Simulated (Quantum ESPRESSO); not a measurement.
# Phonon transport in SiC (F-43m) with pw.x and phono3py, part 3 of 5

Wanted: κ(T) of SiC with its sensitivity to mesh, solver and scattering.

Experimental results on record:
- thermal conductivity 360 W/m/K near room temperature (given in “Combining the AFLOW GIBBS and Elastic Libraries to efficiently and robustly screen thermo-mechanical properties of solids”, 2017, arXiv:1611.05714)

Quantum ESPRESSO 7.5; DFT PBE, scalar-relativistic, plane waves, GBRV ultrasoft pseudopotentials.

So far. Step 2 (Probe on a coarse mesh): The start is under 3.0 GPa at this level and looks like an insulator or semiconductor on this mesh. Step 3 (Relaxation): After the last step pw.x solved the final cell once more on a basis chosen for it, which moves the energy without moving the atoms. The relaxed cell has a = 4.378 Å (conventional setting).

## Step 4: Ground state at this cell

A tight ground state at this cell gives the energy of this member; its pressure is the stress at this cutoff, which can carry an offset from the finite basis.

scf.in

```
 &control
    calculation='scf',
    prefix='x',
    outdir='./tmp',
    pseudo_dir='./pseudo',
    tprnfor=.true.,
    tstress=.true.,
 /
 &system
    ibrav=0,
    nat=2,
    ntyp=2,
    ecutwfc=45.0,
    ecutrho=270.0,
    occupations='fixed',
    nbnd=6,
 /
 &electrons
    conv_thr=1.0d-12,
    mixing_beta=0.7,
    electron_maxstep=100,
 /
ATOMIC_SPECIES
 Si     28.0850  Si.upf
 C      12.0110  C.upf
CELL_PARAMETERS angstrom
     0.000000000    2.189000000    2.189000000
     2.189000000    0.000000000    2.189000000
     2.189000000    2.189000000    0.000000000
ATOMIC_POSITIONS crystal
 Si     0.000000000   0.000000000   0.000000000
 C      0.250000000   0.250000000   0.250000000
K_POINTS automatic
 12 12 12 0 0 0
```

The run is started by

```sh
OMP_NUM_THREADS=1 mpirun -n 8 pw.x -nk 8 -in scf.in > scf.out
```

What it wrote:

```text
[banner, memory and clock lines left out]
Program PWSCF v.7.5

     Message from routine setup:
     using ibrav=0 with symmetry is DISCOURAGED, use correct ibrav instead

     G-vector sticks info

     bravais-lattice index     =            0
     lattice parameter (alat)  =       5.8501  a.u.
     unit-cell volume          =     141.5676 (a.u.)^3
     number of atoms/cell      =            2
     number of atomic types    =            2
     number of electrons       =         8.00
     number of Kohn-Sham states=            6
     kinetic-energy cutoff     =      45.0000  Ry
     charge density cutoff     =     270.0000  Ry
     scf convergence threshold =      1.0E-12
     mixing beta               =       0.7000
     number of iterations used =            8  plain     mixing
     Exchange-correlation= SLA  PW   PBE  PBE
                           (   1   4   3   4   0   0   0)

     celldm(1)=   5.850051  celldm(2)=   0.000000  celldm(3)=   0.000000
     celldm(4)=   0.000000  celldm(5)=   0.000000  celldm(6)=   0.000000

     crystal axes: (cart. coord. in units of alat)
               a(1) = (   0.000000   0.707107   0.707107 )
               a(2) = (   0.707107   0.000000   0.707107 )
               a(3) = (   0.707107   0.707107   0.000000 )

     reciprocal axes: (cart. coord. in units 2 pi/alat)
               b(1) = ( -0.707107  0.707107  0.707107 )
               b(2) = (  0.707107 -0.707107  0.707107 )
               b(3) = (  0.707107  0.707107 -0.707107 )

     PseudoPot. # 1 for Si read from file:
     ./pseudo/Si.upf
     Pseudo is Ultrasoft + core correction, Zval =  4.0
     Using radial grid of  899 points,  6 beta functions with:
                l(1) =   0
                l(2) =   0
                l(3) =   1
                l(4) =   1
                l(5) =   2
                l(6) =   2
     Q(r) pseudized with  8 coefficients,  rinner =    0.900   0.900   0.900
                                                       0.900   0.900

     PseudoPot. # 2 for C  read from file:
     ./pseudo/C.upf
     Pseudo is Ultrasoft + core correction, Zval =  4.0
     Using radial grid of  721 points,  4 beta functions with:
                l(1) =   0
                l(2) =   0
                l(3) =   1
                l(4) =   1
     Q(r) pseudized with  8 coefficients,  rinner =    1.100   1.100   1.100

     atomic species   valence    mass     pseudopotential
     Si                4.00    28.08500     Si( 1.00)
     C                 4.00    12.01100     C ( 1.00)

     24 Sym. Ops. (no inversion) found

   Cartesian axes

     site n.     atom                  positions (alat units)
         1        Si     tau(   1) = (   0.0000000   0.0000000   0.0000000  )
         2        C      tau(   2) = (   0.3535534   0.3535534   0.3535534  )

     number of k points=    72
                       cart. coord. in units 2pi/alat
        k(    1) = (   0.0000000   0.0000000   0.0000000), wk =   0.0011574
        k(    2) = (   0.0589256   0.0589256  -0.0589256), wk =   0.0092593
        k(    3) = (   0.1178511   0.1178511  -0.1178511), wk =   0.0092593
        k(    4) = (   0.1767767   0.1767767  -0.1767767), wk =   0.0092593
        k(    5) = (   0.2357023   0.2357023  -0.2357023), wk =   0.0092593
        k(    6) = (   0.2946278   0.2946278  -0.2946278), wk =   0.0092593
        k(    7) = (  -0.3535534  -0.3535534   0.3535534), wk =   0.0046296
        k(    8) = (   0.1178511   0.0000000  -0.0000000), wk =   0.0069444
        k(    9) = (   0.1767767   0.0589256  -0.0589256), wk =   0.0277778
        k(   10) = (   0.2357023   0.1178511  -0.1178511), wk =   0.0277778
        k(   11) = (   0.2946278   0.1767767  -0.1767767), wk =   0.0277778
        k(   12) = (   0.3535534   0.2357023  -0.2357023), wk =   0.0277778
        k(   13) = (  -0.2946278  -0.4124790   0.4124790), wk =   0.0277778
        k(   14) = (  -0.2357023  -0.3535534   0.3535534), wk =   0.0277778
        k(   15) = (  -0.1767767  -0.2946278   0.2946278), wk =   0.0277778
        k(   16) = (  -0.1178511  -0.2357023   0.2357023), wk =   0.0277778
[...]
k(   65) = (  -0.2357023  -0.4714045   0.7071068), wk =   0.0277778
        k(   66) = (  -0.1767767  -0.4124790   0.6481812), wk =   0.0555556
        k(   67) = (  -0.1178511  -0.3535534   0.5892557), wk =   0.0277778
        k(   68) = (  -0.1178511  -0.4714045   0.7071068), wk =   0.0277778
        k(   69) = (  -0.0589256  -0.4124790   0.6481812), wk =   0.0555556
        k(   70) = (   0.0000000  -0.3535534   0.5892557), wk =   0.0277778
        k(   71) = (  -0.7071068   0.2357023   0.0000000), wk =   0.0138889
        k(   72) = (  -0.7071068   0.3535534   0.0000000), wk =   0.0069444

     Dense  grid:    10777 G-vectors     FFT dimensions: (  32,  32,  32)

     Smooth grid:     5817 G-vectors     FFT dimensions: (  25,  25,  25)

     Initial potential from superposition of free atoms

     starting charge       7.9993, renormalised to       8.0000
     Starting wfcs are    8 randomized atomic wfcs

     per-process dynamical memory:    14.6 Mb

     Self-consistent Calculation

     iteration #  1     ecut=    45.00 Ry     beta= 0.70
     Davidson diagonalization with overlap
     ethr =  1.00E-02,  avg # of iterations =  3.1

     total energy              =     -20.96570271 Ry
     estimated scf accuracy    <       0.42722102 Ry

     iteration #  2     ecut=    45.00 Ry     beta= 0.70
     Davidson diagonalization with overlap
     ethr =  5.34E-03,  avg # of iterations =  2.0

     total energy              =     -21.09532195 Ry
     estimated scf accuracy    <       0.14786728 Ry

     iteration #  3     ecut=    45.00 Ry     beta= 0.70
     Davidson diagonalization with overlap
     ethr =  1.85E-03,  avg # of iterations =  1.7

     total energy              =     -21.11627851 Ry
     estimated scf accuracy    <       0.00216130 Ry

     iteration #  4     ecut=    45.00 Ry     beta= 0.70
     Davidson diagonalization with overlap
     ethr =  2.70E-05,  avg # of iterations =  4.3

     total energy              =     -21.11717266 Ry
     estimated scf accuracy    <       0.00115266 Ry

     iteration #  5     ecut=    45.00 Ry     beta= 0.70
     Davidson diagonalization with overlap
     ethr =  1.44E-05,  avg # of iterations =  2.2

     total energy              =     -21.11746157 Ry
     estimated scf accuracy    <       0.00004126 Ry

     iteration #  6     ecut=    45.00 Ry     beta= 0.70
     Davidson diagonalization with overlap
     ethr =  5.16E-07,  avg # of iterations =  2.7

     total energy              =     -21.11746652 Ry
[...]
ethr =  5.43E-13,  avg # of iterations =  3.1

     total energy              =     -21.11746829 Ry
     estimated scf accuracy    <          7.0E-11 Ry

     iteration # 13     ecut=    45.00 Ry     beta= 0.70
     Davidson diagonalization with overlap
     ethr =  5.43E-13,  avg # of iterations =  2.0

     total energy              =     -21.11746829 Ry
     estimated scf accuracy    <          1.3E-11 Ry

     iteration # 14     ecut=    45.00 Ry     beta= 0.70
     Davidson diagonalization with overlap
     ethr =  1.68E-13,  avg # of iterations =  1.0

     total energy              =     -21.11746829 Ry
     estimated scf accuracy    <          4.3E-12 Ry

     iteration # 15     ecut=    45.00 Ry     beta= 0.70
     Davidson diagonalization with overlap
     ethr =  1.00E-13,  avg # of iterations =  1.0

     End of self-consistent calculation

          k = 0.0000 0.0000 0.0000 (   725 PWs)   bands (ev):

    -6.0013   9.2861   9.2861   9.2861  15.3694  16.5016

          k = 0.0589 0.0589-0.0589 (   722 PWs)   bands (ev):

    -5.8670   8.5614   9.1913   9.1913  15.6210  16.6486

          k = 0.1179 0.1179-0.1179 (   712 PWs)   bands (ev):

    -5.4681   6.9277   8.9568   8.9568  15.5117  17.0179

          k = 0.1768 0.1768-0.1768 (   721 PWs)   bands (ev):

    -4.8194   5.0220   8.6812   8.6812  15.1614  17.1127

          k = 0.2357 0.2357-0.2357 (   745 PWs)   bands (ev):

    -3.9600   3.1576   8.4438   8.4438  14.8579  16.8654

          k = 0.2946 0.2946-0.2946 (   724 PWs)   bands (ev):

    -3.0161   1.5772   8.2890   8.2890  14.6679  16.5788

          k =-0.3536-0.3536 0.3536 (   718 PWs)   bands (ev):

    -2.4839   0.8280   8.2357   8.2357  14.6044  16.4640

          k = 0.1179 0.0000-0.0000 (   721 PWs)   bands (ev):

    -5.8222   8.7405   8.9489   8.9489  15.7435  16.1364

          k = 0.1768 0.0589-0.0589 (   715 PWs)   bands (ev):

    -5.5114   7.4714   8.6130   8.8570  15.5839  16.3794

          k = 0.2357 0.1179-0.1179 (   719 PWs)   bands (ev):

    -4.9451   5.6855   8.2975   8.6120  15.3174  16.7336

          k = 0.2946 0.1768-0.1768 (   724 PWs)   bands (ev):

    -4.1518   3.8261   8.0767   8.2741  15.0459  16.6046

          k = 0.3536 0.2357-0.2357 (   729 PWs)   bands (ev):

    -3.2148   2.1423   7.9479   7.9857  14.8703  16.2920

          k =-0.2946-0.4125 0.4125 (   725 PWs)   bands (ev):

    -2.4542   1.0300   7.6989   8.0318  14.8414  16.1352

          k =-0.2357-0.3536 0.3536 (   729 PWs)   bands (ev):

    -2.6449   1.2925   7.5670   8.2026  14.9524  16.2230

          k =-0.1768-0.2946 0.2946 (   732 PWs)   bands (ev):

    -3.5336   2.6703   7.5775   8.4689  15.1660  16.5577

          k =-0.1179-0.2357 0.2357 (   726 PWs)   bands (ev):

    -4.4391   4.4375   7.7426   8.7832  15.4605  16.9753

          k =-0.0589-0.1768 0.1768 (   720 PWs)   bands (ev):

[...]
k =-0.0000-0.1179 0.1179 (   719 PWs)   bands (ev):

[...]
k = 0.2357 0.0000-0.0000 (   709 PWs)   bands (ev):

[...]
k = 0.2946 0.0589-0.0589 (   713 PWs)   bands (ev):

[...]
k = 0.3536 0.1179-0.1179 (   718 PWs)   bands (ev):

[...]
k = 0.4125 0.1768-0.1768 (   718 PWs)   bands (ev):

[...]
k =-0.2357-0.4714 0.4714 (   720 PWs)   bands (ev):

[...]
k =-0.1768-0.4125 0.4125 (   720 PWs)   bands (ev):

[...]
k =-0.1179-0.3536 0.3536 (   726 PWs)   bands (ev):

[...]
k =-0.0589-0.2946 0.2946 (   727 PWs)   bands (ev):

[...]
k = 0.0000-0.2357 0.2357 (   732 PWs)   bands (ev):

[...]
k = 0.3536 0.0000 0.0000 (   713 PWs)   bands (ev):

[...]
k = 0.4125 0.0589-0.0589 (   716 PWs)   bands (ev):

[...]
k = 0.4714 0.1179-0.1179 (   718 PWs)   bands (ev):

[...]
k =-0.1768-0.5303 0.5303 (   713 PWs)   bands (ev):

[...]
k =-0.1179-0.4714 0.4714 (   715 PWs)   bands (ev):

[...]
k =-0.0589-0.4125 0.4125 (   716 PWs)   bands (ev):

[...]
k = 0.0000-0.3536 0.3536 (   716 PWs)   bands (ev):

[...]
k = 0.4714 0.0000-0.0000 (   717 PWs)   bands (ev):

[...]
k = 0.5303 0.0589-0.0589 (   724 PWs)   bands (ev):

[...]
k =-0.1179-0.5893 0.5893 (   715 PWs)   bands (ev):

[...]
k =-0.0589-0.5303 0.5303 (   720 PWs)   bands (ev):

[...]
k = 0.5893 0.0000-0.0000 (   716 PWs)   bands (ev):

[...]
k = 0.0000-0.5893 0.5893 (   724 PWs)   bands (ev):

[...]
k =-0.7071 0.0000 0.0000 (   740 PWs)   bands (ev):

[...]
k = 0.2357 0.1179 0.0000 (   715 PWs)   bands (ev):

[...]
k = 0.2946 0.1768-0.0589 (   720 PWs)   bands (ev):

[...]
k = 0.3536 0.2357-0.1179 (   721 PWs)   bands (ev):

[...]
k = 0.3536 0.1179 0.0000 (   725 PWs)   bands (ev):

[...]
k = 0.4125 0.1768-0.0589 (   725 PWs)   bands (ev):

[...]
k = 0.0000-0.2357 0.3536 (   721 PWs)   bands (ev):

[...]
k = 0.4714 0.1179-0.0000 (   721 PWs)   bands (ev):

[...]
k =-0.1179-0.5893 0.7071 (   724 PWs)   bands (ev):

[...]
k =-0.0589-0.5303 0.6482 (   728 PWs)   bands (ev):

[...]
k =-0.0000-0.4714 0.5893 (   720 PWs)   bands (ev):

[...]
k =-0.7071 0.1179-0.0000 (   720 PWs)   bands (ev):

[...]
k =-0.2357-0.4714 0.7071 (   728 PWs)   bands (ev):

[...]
k =-0.1768-0.4125 0.6482 (   723 PWs)   bands (ev):

[...]
k =-0.1179-0.3536 0.5893 (   722 PWs)   bands (ev):

[...]
k =-0.1179-0.4714 0.7071 (   723 PWs)   bands (ev):

    -1.5275   2.5181   4.8234   5.6081  13.4930  16.4672

          k =-0.0589-0.4125 0.6482 (   719 PWs)   bands (ev):

    -1.0271   2.2328   4.2134   5.3998  14.0432  17.5697

          k = 0.0000-0.3536 0.5893 (   723 PWs)   bands (ev):

    -1.1987   2.3581   4.0242   5.7472  14.3810  17.7384

          k =-0.7071 0.2357 0.0000 (   718 PWs)   bands (ev):

    -0.8803   2.0298   4.8301   4.9536  13.2720  16.3010

          k =-0.7071 0.3536 0.0000 (   724 PWs)   bands (ev):

    -0.8200   2.2850   4.3618   4.6537  14.4796  18.5913

     highest occupied, lowest unoccupied level (ev):     9.2861   10.6679

!    total energy              =     -21.11746829 Ry
     estimated scf accuracy    <          2.4E-13 Ry

     The total energy is the sum of the following terms:
     one-electron contribution =       5.47334332 Ry
     hartree contribution      =       2.34467828 Ry
     xc contribution           =      -8.09988813 Ry
     ewald contribution        =     -20.83560175 Ry

     convergence has been achieved in  15 iterations

     Forces acting on atoms (cartesian axes, Ry/au):

     atom    1 type  1   force =     0.00000000    0.00000000    0.00000000
     atom    2 type  2   force =     0.00000000   -0.00000000   -0.00000000

     Total force =     0.000000     Total SCF correction =     0.000000

     Computing stress (Cartesian axis) and pressure

          total   stress  (Ry/bohr**3)                   (kbar)     P=        0.17
   0.00000113  -0.00000000  -0.00000000            0.17       -0.00       -0.00
  -0.00000000   0.00000113  -0.00000000           -0.00        0.17       -0.00
  -0.00000000  -0.00000000   0.00000113           -0.00       -0.00        0.17

     XML data file, charge density, pseudopotentials, collected wavefunctions
```

Elapsed: 1.9 s, on 8 MPI ranks of Arm Neoverse V2, shared host; 15 s of CPU time.

This step gave:

```
pressure : 0.017 GPa
```

On a basis chosen for the relaxed cell the pressure is 0.017 GPa, small enough for phonons.

(Part 3 of 5 ends here.)

[Logs are printed without paths, hosts, clocks, repeated set-up lines and the standing remarks that a program may print on its own settings, such as how far it seeks lower states.]

[Hosts, paths, dates, database ids (printed as entryN), source tags and the programs' standing remarks are cut or masked in the printed files.]

[A step with changed settings may run another functional than the one named; its input shows which.]

[Of the runs on displaced cells, only some may be shown.]
